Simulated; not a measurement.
# GaN (F-43m): Zn_Ga, q = +1

Aim: the structure, spin and electronic states of Zn_Ga in GaN (F-43m) with charge +1. The model is a cell of 54 host atoms with 1 Ga taken out and 1 Zn put in.

Main program and level: unnamed code; plane-wave PAW DFT, r2SCAN; relaxation and single points of a defect supercell at fixed charge in a uniform background.

### 1. The starting structure

The cell holds 54 atoms: 26 Ga, 27 N and 1 Zn. Cell: a = 9.542 Å, b = 9.542 Å, c = 9.542 Å, α = 60.0°, β = 60.0°, γ = 60.0°. It derives from GaN (space group F-43m). Nearest the centre at fractional (0.333, 0.667, 0.667): Zn35 at 0.00 Å, N30 at 1.95 Å, N18 at 1.95 Å, N34 at 1.95 Å, N36 at 1.95 Å, Ga33 at 3.18 Å, Ga51 at 3.18 Å, Ga29 at 3.18 Å. The cell carries charge +1.

Structure file:

```xyz
54
Lattice="0.0000 6.7473 6.7473 6.7473 0.0000 6.7473 6.7473 6.7473 0.0000" Properties=species:S:1:pos:R:3 pbc="T T T"
Ga    0.0000    0.0000    0.0000
N     1.1245    1.1245    1.1245
Ga    2.2491    2.2491    0.0000
N     3.3736    3.3736    1.1245
Ga    4.4982    4.4982    0.0000
N     5.6227    5.6227    1.1245
Ga    2.2491    0.0000    2.2491
N     3.3736    1.1245    3.3736
Ga    4.4982    2.2491    2.2491
N     5.6227    3.3736    3.3736
Ga    6.7473    4.4982    2.2491
N     7.8718    5.6227    3.3736
Ga    4.4982    0.0000    4.4982
N     5.6227    1.1245    5.6227
Ga    6.7473    2.2491    4.4982
N     7.8718    3.3736    5.6227
Ga    8.9964    4.4982    4.4982
N    10.1209    5.6227    5.6227
Ga    0.0000    2.2491    2.2491
N     1.1245    3.3736    3.3736
Ga    2.2491    4.4982    2.2491
N     3.3736    5.6227    3.3736
Ga    4.4982    6.7473    2.2491
N     5.6227    7.8718    3.3736
Ga    2.2491    2.2491    4.4982
N     3.3736    3.3736    5.6227
Ga    4.4982    4.4982    4.4982
N     5.6227    5.6227    5.6227
Ga    6.7473    6.7473    4.4982
N     7.8718    7.8718    5.6227
Ga    4.4982    2.2491    6.7473
N     5.6227    3.3736    7.8718
Ga    6.7473    4.4982    6.7473
N     7.8718    5.6227    7.8718
Zn    8.9964    6.7473    6.7473
N    10.1209    7.8718    7.8718
Ga    0.0000    4.4982    4.4982
N     1.1245    5.6227    5.6227
Ga    2.2491    6.7473    4.4982
N     3.3736    7.8718    5.6227
Ga    4.4982    8.9964    4.4982
N     5.6227   10.1209    5.6227
Ga    2.2491    4.4982    6.7473
N     3.3736    5.6227    7.8718
Ga    4.4982    6.7473    6.7473
N     5.6227    7.8718    7.8718
Ga    6.7473    8.9964    6.7473
N     7.8718   10.1209    7.8718
Ga    4.4982    4.4982    8.9964
N     5.6227    5.6227   10.1209
Ga    6.7473    6.7473    8.9964
N     7.8718    7.8718   10.1209
Ga    8.9964    8.9964    8.9964
N    10.1209   10.1209   10.1209
```

Screening for the image-charge correction: ε∞ = 6.00, ε0 = 10.56, computed on the host (DFPT, PBEsol, on the r2SCAN cell), and a cell off the functional's own equilibrium shifts the ionic part.

The cell's shortest repeat is 9.5 Å.

The run is spin-polarised, with the moment locked to 2 μB.

### 2. Relaxation, r2SCAN

Random displacements of about 0.05 Å break the site symmetry at the start, so that the relaxation can reach a distorted minimum if there is one. Forces are taken on a 2×2×2 shifted mesh. The cell holds 1 electron fewer than the neutral one, with a uniform background that keeps it neutral on the whole. The moment is locked at 2 μB to get this spin state; other moments, where tried, are runs of their own.

Input file qp1_M2.relax/input.yaml:

```yaml
crystal:
  lattice:
    - [0.0, 6.74729083, 6.74729083]
    - [6.74729083, 0.0, 6.74729083]
    - [6.74729083, 6.74729083, 0.0]
  atoms:
    - { symbol: Ga, position: [0.0, 0.0, 0.0] }
    - { symbol: "N", position: [0.08333333, 0.08333333, 0.08333333] }
    - { symbol: Ga, position: [0.0, 0.0, 0.33333333] }
    - { symbol: "N", position: [0.08333333, 0.08333333, 0.41666667] }
    - { symbol: Ga, position: [0.0, 0.0, 0.66666667] }
    - { symbol: "N", position: [0.08333333, 0.08333333, 0.75] }
    - { symbol: Ga, position: [0.0, 0.33333333, 0.0] }
    - { symbol: "N", position: [0.08333333, 0.41666667, 0.08333333] }
    - { symbol: Ga, position: [0.0, 0.33333333, 0.33333333] }
    - { symbol: "N", position: [0.08333333, 0.41666667, 0.41666667] }
    - { symbol: Ga, position: [0.0, 0.33333333, 0.66666667] }
    - { symbol: "N", position: [0.08333333, 0.41666667, 0.75] }
    - { symbol: Ga, position: [0.0, 0.66666667, 0.0] }
    - { symbol: "N", position: [0.08333333, 0.75, 0.08333333] }
    - { symbol: Ga, position: [0.0, 0.66666667, 0.33333333] }
    - { symbol: "N", position: [0.08333333, 0.75, 0.41666667] }
    - { symbol: Ga, position: [0.0, 0.66666667, 0.66666667] }
    - { symbol: "N", position: [0.08333333, 0.75, 0.75] }
    - { symbol: Ga, position: [0.33333333, 0.0, 0.0] }
    - { symbol: "N", position: [0.41666667, 0.08333333, 0.08333333] }
    - { symbol: Ga, position: [0.33333333, 0.0, 0.33333333] }
    - { symbol: "N", position: [0.41666667, 0.08333333, 0.41666667] }
    - { symbol: Ga, position: [0.33333333, 0.0, 0.66666667] }
    - { symbol: "N", position: [0.41666667, 0.08333333, 0.75] }
    - { symbol: Ga, position: [0.33333333, 0.33333333, 0.0] }
    - { symbol: "N", position: [0.41666667, 0.41666667, 0.08333333] }
    - { symbol: Ga, position: [0.33333333, 0.33333333, 0.33333333] }
    - { symbol: "N", position: [0.41666667, 0.41666667, 0.41666667] }
    - { symbol: Ga, position: [0.33333333, 0.33333333, 0.66666667] }
    - { symbol: "N", position: [0.41666667, 0.41666667, 0.75] }
    - { symbol: Ga, position: [0.33333333, 0.66666667, 0.0] }
    - { symbol: "N", position: [0.41666667, 0.75, 0.08333333] }
    - { symbol: Ga, position: [0.33333333, 0.66666667, 0.33333333] }
    - { symbol: "N", position: [0.41666667, 0.75, 0.41666667] }
    - { symbol: Zn, position: [0.33333333, 0.66666667, 0.66666667] }
    - { symbol: "N", position: [0.41666667, 0.75, 0.75] }
    - { symbol: Ga, position: [0.66666667, 0.0, 0.0] }
    - { symbol: "N", position: [0.75, 0.08333333, 0.08333333] }
    - { symbol: Ga, position: [0.66666667, 0.0, 0.33333333] }
    - { symbol: "N", position: [0.75, 0.08333333, 0.41666667] }
    - { symbol: Ga, position: [0.66666667, 0.0, 0.66666667] }
    - { symbol: "N", position: [0.75, 0.08333333, 0.75] }
    - { symbol: Ga, position: [0.66666667, 0.33333333, 0.0] }
    - { symbol: "N", position: [0.75, 0.41666667, 0.08333333] }
    - { symbol: Ga, position: [0.66666667, 0.33333333, 0.33333333] }
    - { symbol: "N", position: [0.75, 0.41666667, 0.41666667] }
    - { symbol: Ga, position: [0.66666667, 0.33333333, 0.66666667] }
    - { symbol: "N", position: [0.75, 0.41666667, 0.75] }
    - { symbol: Ga, position: [0.66666667, 0.66666667, 0.0] }
    - { symbol: "N", position: [0.75, 0.75, 0.08333333] }
    - { symbol: Ga, position: [0.66666667, 0.66666667, 0.33333333] }
    - { symbol: "N", position: [0.75, 0.75, 0.41666667] }
    - { symbol: Ga, position: [0.66666667, 0.66666667, 0.66666667] }
    - { symbol: "N", position: [0.75, 0.75, 0.75] }
  host:
    repeats: [3, 3, 3]
    atoms:
      - { symbol: Ga, position: [0.0, 0.0, 0.0] }
      - { symbol: "N", position: [0.25, 0.25, 0.25] }
total_charge: 1
basis:
  ecutwfc: 500
  xc_grid: 2
hamiltonian:
  xc: r2scan
  pseudopotentials: { kind: paw, paw: { folder: soft_1 } }
kpoints:
  mp_grid: { grid: [2, 2, 2], shift: [0.5, 0.5, 0.5] }
magnetization:
  spin_polarized: true
  initial_magnetization: 2
  spin_locking: { lock_magnetization: hard }
scf:
  occupations: { method: fixed }
  max_iter: 80
output:
  forces: true
  charged_corrections:
    epsilon: 6.0
    static_epsilon: 10.56
    defect_position: [0.333333, 0.666667, 0.666667]
relax:
  f_tol: 0.02
  max_steps: 80
  random_displacement: { amplitude: 0.05, seed: 4351 }
checkpoint:
  write: "../qp1_M2.relax.run"
  compress: false
  write_wavefunctions: true
  write_every: 100000
```

Started as:

```console
$ dft run input.yaml --threads 4 --pin off --max-ram 15073MiB --backend cpu --events-out ev --progress --plain --runs-dir out
```

Numbers of over 12 decimals in the logs are rounded to 6 here.

The program printed:

```text
[... repeated set-up lines and file paths are left out, and long positions are rounded to six places ...]
Warning: This run holds its total moment fixed (magnetization.spin_locking.lock_magnetization: hard) and mixes its density by anderson or broyden (scf.mixing.algorithm, typed or taken by auto). [...]
Engine: dft, aarch64-unknown-linux-gnu
Pseudopotentials: kind: paw
Pseudopotential: Ga, paw, valence charge 13, recommended cutoff 500 eV (meta_gga), soft_1/Ga.paw
Pseudopotential: N, paw, valence charge 5, recommended cutoff 500 eV (meta_gga), soft_1/N.paw
Pseudopotential: Zn, paw, valence charge 12, recommended cutoff 500 eV (meta_gga), soft_1/Zn.paw
Functional definition: r2SCAN
  parameter k0 = 0.174
  parameter k1 = 0.065
  parameter a1 = 4.9479
  exchange = r2scan_x(k0 = k0, k1 = k1, a1 = a1)
  correlation = r2scan_c
Crystal: 54 atoms, lattice volume = 614.353 Å³
Basis set: ecut = 500 eV, 15593 PW (Γ), exchange–correlation on 144×144×144 points (8 copies of the dense FFT grid, shifted against one another)
Bands: 297, of which v1, the nominal top of the filled ones, is band 242 counted from 1 (241 counted from 0)
Symmetry: 1 space group operations
k-points: 4 of 8 (time reversal used)
Non-local potential: Ga, projectors of the file, l = 0: 2, l = 1: 2, l = 2: 3, l = 3: 1
Non-local potential: N, projectors of the file, l = 0: 2, l = 1: 2, l = 2: 1
Non-local potential: Zn, projectors of the file, l = 0: 2, l = 1: 2, l = 2: 3, l = 3: 1
PAW form: soft (Blöchl's): semilocal exchange-correlation on the pseudo side does not see the compensation charge
PAW frozen core: Ga, regenerated for the run's functional (the file was generated under x = pbe(κ = 0.804, μ = 0.219515), c = pbe(β = 0.066725))
PAW frozen core: N, regenerated for the run's functional (the file was generated under x = pbe(κ = 0.804, μ = 0.219515), c = pbe(β = 0.066725))
PAW frozen core: Zn, regenerated for the run's functional (the file was generated under x = pbe(κ = 0.804, μ = 0.219515), c = pbe(β = 0.066725))
PAW one-centre angular grid: Ga, 590 points (default); XC on 160 Gauss nodes
PAW one-centre angular grid: N, 302 points (default); XC on 160 Gauss nodes
PAW one-centre angular grid: Zn, 590 points (default); XC on 160 Gauss nodes
Initial density: superposition of atomic densities (chi_scale 0.1, normalization cell, long waves kept (reshape's long-wave potential 0.06 eV rms))
Starting moments: Σ|m| = 2 μB on 54 of 54 sites
Initial wavefunctions: pseudopotential atomic-orbital guess
Functional: x = r2scan, c = r2scan; τ floored in thin density (d = 2e-4 eV/Å³)
SCF iter   1: F=—  HF=-112316.831387 eV  |F-HF|=—  |Δ(HF+E_count)|=         —  Δρ=6.03e-2 (↑5.89e-2 ↓6.03e-2)  dr2=6.54e1  dr2_τ=1.80e0  dr2_m=1.99e-1  M=2.000 μB ∫|m|=2.060 μB  β_m=1.20  ethr=3.10e-3  ⟨swp⟩=4.0  Hψ=6559  notcnv=0  defer=405
preconditioner: auto → Resta (q_TF=auto, 2.622 Å⁻¹)  ε∞=4.5  [insulator: Δε(μ)=0.117 eV  Ē_g=17.709 eV  n_scr=168 (ndim 8)  ℏωp=33.0 eV  f_vac=0.000  ε∞_Penn≈4.5]
spin=Collinear: Resta preconditioning applied to the charge; magnetization (m = ρ↑ − ρ↓) channel mixes plain (no charge-response kernel on spin).
SCF iter   2: F=—  HF=-112305.431157 eV  |F-HF|=—  |Δ(HF+E_count)|=    1.14e1  Δρ=3.84e-2 (↑3.84e-2 ↓3.73e-2)  dr2=2.40e1  dr2_τ=9.06e-2  dr2_m=6.52e-3  M=2.000 μB ∫|m|=2.338 μB  β_m=1.20  ethr=3.10e-3  ⟨swp⟩=2.0  Hψ=4356  notcnv=0  defer=415  κ⁻¹=1.0e0(r=1)
SCF iter   3: F=—  HF=-112303.186370 eV  |F-HF|=—  |Δ(HF+E_count)|=    2.24e0  Δρ=1.73e-2 (↑1.62e-2 ↓1.73e-2)  dr2=3.81e0  dr2_τ=2.35e-2  dr2_m=1.27e-2  M=2.000 μB ∫|m|=2.410 μB  β_m=1.20  ethr=3.10e-3  ⟨swp⟩=2.0  Hψ=3916  notcnv=0  defer=415  κ⁻¹=8.2e-2(r=2)
SCF iter   4: F=—  HF=-112303.037361 eV  |F-HF|=—  |Δ(HF+E_count)|=   1.49e-1  Δρ=9.41e-3 (↑9.41e-3 ↓9.05e-3)  dr2=1.21e0  dr2_τ=1.18e-2  dr2_m=1.30e-3  M=2.000 μB ∫|m|=2.373 μB  β_m=1.20  ethr=7.86e-4  ⟨swp⟩=2.0  Hψ=2609  notcnv=0  defer=423  κ⁻¹=1.2e-2(r=3)
SCF iter   5: F=—  HF=-112302.960903 eV  |F-HF|=—  |Δ(HF+E_count)|=   7.65e-2  Δρ=2.87e-3 (↑2.70e-3 ↓2.87e-3)  dr2=1.31e-1  dr2_τ=1.30e-3  dr2_m=5.52e-3  M=2.000 μB ∫|m|=2.361 μB  β_m=1.20  ethr=2.50e-4  ⟨swp⟩=3.0  Hψ=3918  notcnv=0  defer=423  κ⁻¹=1.4e-3(r=4)
SCF iter   6: F=—  HF=-112302.984405 eV  |F-HF|=—  |Δ(HF+E_count)|=   2.35e-2  Δρ=2.10e-3 (↑2.00e-3 ↓2.10e-3)  dr2=5.61e-2  dr2_τ=4.15e-4  dr2_m=2.83e-4  M=2.000 μB ∫|m|=2.359 μB  β_m=1.20  ethr=2.71e-5  ⟨swp⟩=2.0  Hψ=2886  notcnv=0  defer=424  κ⁻¹=1.1e-3(r=5)
SCF iter   7: F=—  HF=-112303.011655 eV  |F-HF|=—  |Δ(HF+E_count)|=   2.72e-2  Δρ=1.39e-3 (↑1.39e-3 ↓1.36e-3)  dr2=2.07e-2  dr2_τ=1.36e-4  dr2_m=2.63e-4  M=2.000 μB ∫|m|=2.364 μB  β_m=1.20  ethr=1.16e-5  ⟨swp⟩=2.5  Hψ=3764  notcnv=0  defer=424  κ⁻¹=1.5e-4(r=6)
SCF iter   8: F=—  HF=-112303.019985 eV  |F-HF|=—  |Δ(HF+E_count)|=   8.33e-3  Δρ=8.66e-4 (↑7.32e-4 ↓8.66e-4)  dr2=6.77e-3  dr2_τ=3.87e-5  dr2_m=7.80e-5  M=2.000 μB ∫|m|=2.368 μB  β_m=1.20  ethr=4.28e-6  ⟨swp⟩=2.2  Hψ=2762  notcnv=0  defer=424  κ⁻¹=1.1e-4(r=7)
SCF iter   9: F=—  HF=-112303.021840 eV  |F-HF|=—  |Δ(HF+E_count)|=   1.86e-3  Δρ=1.48e-4 (↑1.47e-4 ↓1.48e-4)  dr2=1.87e-4  dr2_τ=3.34e-6  dr2_m=4.58e-6  M=2.000 μB ∫|m|=2.370 μB  β_m=1.20  ethr=1.40e-6  ⟨swp⟩=3.0  Hψ=4328  notcnv=0  defer=424  κ⁻¹=1.1e-5(r=8)
[...]
relax step   3: F+E_penalty+E_count = -112304.26062594 eV  Δ(F+E_penalty+E_count) = -3.059e-1 eV  max|allowed force component| = 4.301e-2 eV/Å  Δτ_max = 0.0398 Å  (8 SCF iters, dr2 threshold 4.54e-5 eV, accepted)
[...]
relax step   4: F+E_penalty+E_count = -112304.26135325 eV  Δ(F+E_penalty+E_count) = -7.273e-4 eV  max|allowed force component| = 1.648e-2 eV/Å  Δτ_max = 0.0029 Å  (9 SCF iters, accepted)
NSCF: frozen V_eff on 4 k-points
the band table was solved once a step of the walk had ended and its energy, with any forces and stress, was formed, with the checks that follow a solve (9362 applications of the Hamiltonian). They found nothing against the state; [...]
iter 1 solved again at ethr=2.44e-12 eV; its pass at ethr=3.10e-3 eV (dr2=1.18e-8 eV) is discarded
SCF iter   1: F=—  HF=-112304.261353 eV  |F-HF|=—  |Δ(HF+E_count)|=         —  Δρ=8.16e-7 (↑7.47e-7 ↓8.16e-7)  dr2=1.18e-8  dr2_τ=8.39e-11  dr2_m=1.49e-10  M=2.000 μB ∫|m|=2.368 μB  β_m=1.20  ethr=2.44e-12  ⟨swp⟩=2.9  Hψ=8552  notcnv=0
SCF iter   2: F=-112304.261353 eV  HF=-112304.261353 eV  |F-HF|=1.55e-8  |Δ(HF+E_count)|=   1.54e-8  Δρ=5.81e-7 (↑5.81e-7 ↓5.80e-7)  dr2=6.74e-9  dr2_τ=3.46e-11  dr2_m=6.15e-12  M=2.000 μB ∫|m|=2.368 μB  ethr=2.44e-12  ⟨swp⟩=2.0  Hψ=4344  notcnv=0
SCF 5 converged in 2 iterations: F = -112304.261353 eV  dr2 = 6.74e-9
NSCF: frozen V_eff on 4 k-points
the band table was solved once a step of the walk had ended and its energy, with any forces and stress, was formed, with the checks that follow a solve (7203 applications of the Hamiltonian). They found nothing against the state; [...]
SCF converged after 2 iterations
Stability not checked: this state was not tested for a lower state beside it, because the mixer in use, unlike msr1, does not test its closes by its own steps (another_mixer; see scf.mixing.algorithm and scf.lower_state_search)
Magnetization: 2.0000 μB (243.0000 up, 241.0000 down)
Absolute magnetization: 2.3715 μB (∫|ρ↑−ρ↓|, with the PAW one-centre terms)
Spin contamination: 0.0072 ħ² per cell (⟨S²⟩ above its minimum at these occupations)
Per-site moments (μB) at R_I (Å): [(0.00052362, 0.802800), (0.017754, 0.801642), (0.000510669, 0.803197), [... 51 left out ...]
Free energy (F): -112304.261353 eV
Harris-Foulkes:  -112304.261353 eV  (|F-HF|=1.55e-8)
Internal energy: -112304.261353 eV  (E = F + TS)
E sigma→0 (E₀):  -112304.261353 eV
Fermi energy:    9.251695 (↑ 9.263049, ↓ 9.020995) eV
--- Per-component energies (eV) ---
  E_band       = -374.274171
  E_kinetic    = 6507.126256
  E_local      = -38774.474695  (includes V_loc(G=0)·N_el)
  E_nonlocal   = -519.894331
  E_hartree    = 24084.750743
  E_xc         = -3128.866142
  E_vxc        = -3758.338710  (∫ρ·V_xc dr)
  E_paw        = -57716.911086  (= ΣΔE_a)
  E_vpaw       = -12203.486877  (= ΣTr[D̂ρ^β])
  E_aug_tail   = 0.000513  (compensation charges beyond the density's cutoff)
  E_vtau       = 205.291877  (kinetic-family band-sum trace: ∫τ·v_τ [+ j·A + Jᵃ·Aᵃ] dr)
  E_ewald      = -42738.032045
  E_core_change = -17.960565  (= ΣΔE_core)
  E_smearing   = -0.000000  (= −TS)
  E_closure    = 0.000000  (closes the sum)
  E_deformation_potential = 17.977963  (in the stress; not in F)
  Σ components = -112304.261353   (vs F -112304.261353, Δ=0.00e0)
--- Forces (eV/Å), atoms counted from 1 ---
  atom   1  Ga    -0.00285465     0.00657759     0.00451268
  atom   2  N      0.00048177     0.00244979    -0.00408282
  [... 14 atoms left out ...]
  atom  17  Ga     0.00027582     0.00580754     0.00419782
  atom  18  N     -0.00495285     0.00309967     0.00071826
  [... 6 atoms left out ...]
  atom  25  Ga     0.00273412     0.00208068    -0.00167999
  [... 3 atoms left out ...]
  atom  29  Ga     0.00263918     0.00510235     0.00110447
  atom  30  N      0.00126603    -0.00300388     0.00251320
  [... 2 atoms left out ...]
  atom  33  Ga     0.00093829    -0.00275825    -0.00187526
  atom  34  N     -0.00263366    -0.00175406     0.00464704
  atom  35  Zn    -0.00213635    -0.00761035    -0.01645568
  atom  36  N      0.00817601     0.00713434     0.00626037
  [... 10 atoms left out ...]
  atom  47  Ga     0.00477123    -0.00130766     0.00342739
  [... 7 atoms left out ...]
  max |Σ_I F_I| component: 7.12e-3 eV/Å
--- Charged-cell corrections in eV (Makov–Payne, q = +1.000 e, ε = 10.560) ---
  F (periodic)     = -112304.261353  (uncorrected; the corrections below are reported, never added to it)
  E_corr1          = +0.231646  (monopole, q²α_M/2εL)
  F Makov-Payne    = -112304.029707  (F + E_corr1; no measured alignment; for a localised charge, not one spread in a band: unchecked)
  no potential alignment in this run, which stands beside a crystal: run the host's input off dft write-host-input, and read the two finished runs by dft place-levels (neither reads a slab, a wire or a sheet, whose cell leaves a vacuum)
--- Band table (eV; the first three rows and the last of 8) ---
  k-point 0 ↑: bands = ["-7.3615", "-6.8874", "-6.6895", "-6.6892", [... 289 left out ...] "18.7259", "18.8382", "19.0037", "20.1569"]
  k-point 1 ↑: bands = ["-7.1740", "-7.0148", "-6.8623", "-6.7651", [... 289 left out ...] "18.4446", "18.7218", "19.1860", "19.3561"]
  [... further k-points left out ...]
--- Relaxed structure (4 steps of the walk, 4 accepted, 0 SCFs on fresh bases) ---
  F+E_penalty+E_count = -112304.26135325 eV   max|allowed force component| = 1.648e-2 eV/Å
  atoms:
    - { symbol: Ga, position: [-0.001077, 0.000737, -0.000723] }
    - { symbol: N, position: [0.082465, 0.083883, 0.082435] }
    [... 14 atoms left out ...]
    - { symbol: Ga, position: [-0.000247, 0.666698, 0.665243] }
    - { symbol: N, position: [0.075303, 0.753057, 0.751606] }
    [... 6 atoms left out ...]
    - { symbol: Ga, position: [0.331896, 0.334444, -0.000350] }
    [... 3 atoms left out ...]
    - { symbol: Ga, position: [0.331883, 0.334600, 0.665212] }
    - { symbol: N, position: [0.418275, 0.410083, 0.751586] }
    [... 2 atoms left out ...]
    - { symbol: Ga, position: [0.331931, 0.666664, 0.333143] }
    - { symbol: N, position: [0.418237, 0.753023, 0.408702] }
    - { symbol: Zn, position: [0.332317, 0.667009, 0.665482] }
    - { symbol: N, position: [0.418202, 0.753001, 0.751557] }
    [... 10 atoms left out ...]
    - { symbol: Ga, position: [0.666364, 0.334412, 0.665213] }
    [... 7 atoms left out ...]
```

Elapsed: 11 min, on 4 threads of Arm Neoverse V1, shared host; peak memory 6 GiB; 43 min of CPU time.

Relaxation path:

```csv
step,energy less that of the first step (eV),largest force component (eV/Å)
1,0.0000,1.6487
2,-0.9321,0.8519
3,-1.2380,0.0430
4,-1.2387,0.0165
```

The atoms that moved most (Å, from the sites as typed, ahead of the random displacement, the mean shift of all atoms taken out):

```csv
atom,dx,dy,dz,length
N36,0.033,0.033,0.033,0.057
N18,0.033,-0.032,-0.032,0.056
N30,-0.032,0.033,-0.032,0.056
N34,-0.031,-0.031,0.033,0.055
Ga53,-0.010,0.000,0.000,0.010
Ga31,0.000,0.000,-0.010,0.010
Ga23,0.000,-0.010,0.000,0.010
Ga29,0.001,-0.008,0.001,0.008
```

The largest force component ends at 0.0165 eV/Å, within the tolerance of 0.02 eV/Å. The energy fell by 1.24 eV, counted from the randomly displaced start.

Neighbours of Zn35 at the end:

```csv
atom,distance (Å)
N34,2.001
N30,2.002
N18,2.002
N36,2.010
Ga33,3.175
Ga29,3.175
Ga17,3.176
Ga51,3.180
Ga21,3.180
Ga47,3.181
Ga5,3.181
Ga25,3.181
Ga13,3.182
Ga53,3.185
Ga23,3.186
Ga31,3.186
```

(Part 1 of 2 ends here.)

[Logs are printed without paths, hosts, clocks, repeated set-up lines and the standing remarks that a program may print on its own settings, such as how far it seeks lower states.]

[Hosts, paths, dates, database ids (printed as entryN), source tags and the programs' standing remarks are cut or masked in the printed files.]

[A defect's name tells the site on which it was built; relaxed atoms can leave that site.]

[For some hosts the program warned that the k-mesh of the response run may be too coarse for force constants and the static dielectric constant; such warnings are not shown here.]
